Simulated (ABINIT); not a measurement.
TaNbAg2O6 (P4/mmm), treated twice.

```
Ta Nb Ag O
1.0
     4.00860    0.00000    0.00000
     0.00000    4.00860    0.00000
     0.00000    0.00000    8.02223
Ta Nb Ag O
1 1 2 6
Direct
  0.50000 0.50000 0.50000
  0.50000 0.50000 0.00000
  0.00000 0.00000 0.75000
  0.00000 0.00000 0.25000
  0.50000 0.00000 0.00000
  0.50000 0.00000 0.50000
  0.50000 0.50000 0.74852
  0.50000 0.50000 0.25148
  0.00000 0.50000 0.00000
  0.00000 0.50000 0.50000
```

The cell and positions are those that the Materials Project relaxed with its own functionals (PBE, PBE+U or r2SCAN), kept fixed. Spin-orbit coupling is left out unless a run names it.

The first (ABINIT, G0W0 on LDA, norm-conserving files, 2×2×1 mesh, 135 bands, screening to 114.3 eV, Godby-Needs plasmon pole) moved the gap on the mesh from 1.35 eV to 2.32 eV.

Question: What gap does the second give (ABINIT, G0W0 on LDA, norm-conserving files, 2×2×1 mesh, 259 bands, screening to 176.9 eV, Godby-Needs plasmon pole)?

2.20 eV, that is −0.12 eV from the first. More bands and a higher cutoff deepen the correlation part, unequally for the two edges.

In the G0W0 run levels were corrected at 2 k points alone, so a gap called «on the mesh» is the least over those, and an edge elsewhere would be missed.

The 2×2×1 mesh is coarse for this cell, which bears on the long-range parts of exchange and screening.

Wall times in the study that this comes from, which may hold more runs than are used here (ABINIT, LDA, TaNbAg2O6, 10 atoms, cutoff 39 Ha), all on 4 MPI ranks of Arm Neoverse N1, shared host:

| run | k-mesh | bands | screening cutoff | frequencies | wall time |
| --- | --- | --- | --- | --- | --- |
| SCF | 6×6×4 | – | – | – | 12 min |
| states at fixed density | 2×2×1 | 283 | – | – | 5.4 min |
| screening | 2×2×1 | 135 | 4.2 Ha | plasmon pole | 98 s |
| G0W0 self-energy | 2×2×1 | 135 | 4.2 Ha | plasmon pole | 21 s |
| screening | 2×2×1 | 259 | 6.5 Ha | plasmon pole | 4.3 min |
| G0W0 self-energy | 2×2×1 | 259 | 6.5 Ha | plasmon pole | 78 s |

Each time is that of one step. Some steps read the files of earlier runs, which need not all be listed here.

[Paths, hosts, dates, memory and timing lines, banners, echoed tables and standing remarks are left out of the program output.]

[Logs are printed without paths, hosts, clocks, repeated set-up lines and the standing remarks that a program may print on its own settings, such as how far it seeks lower states.]

[Runs of the session that timed out or met a known fault of the program may be left out.]

[Hosts, paths, dates, database ids (printed as entryN), source tags and the programs' standing remarks are cut or masked in the printed files.]

[G0W0 gaps are taken among the corrected bands and points alone; a level outside them can change the order at an edge.]

[Where the unnamed code stands beside ABINIT at settings called matched, ABINIT's density can come from a denser mesh and the files from another edition; pairs whose starting gaps differed by over 0.03 eV were left out, so agreement reads better than it is.]
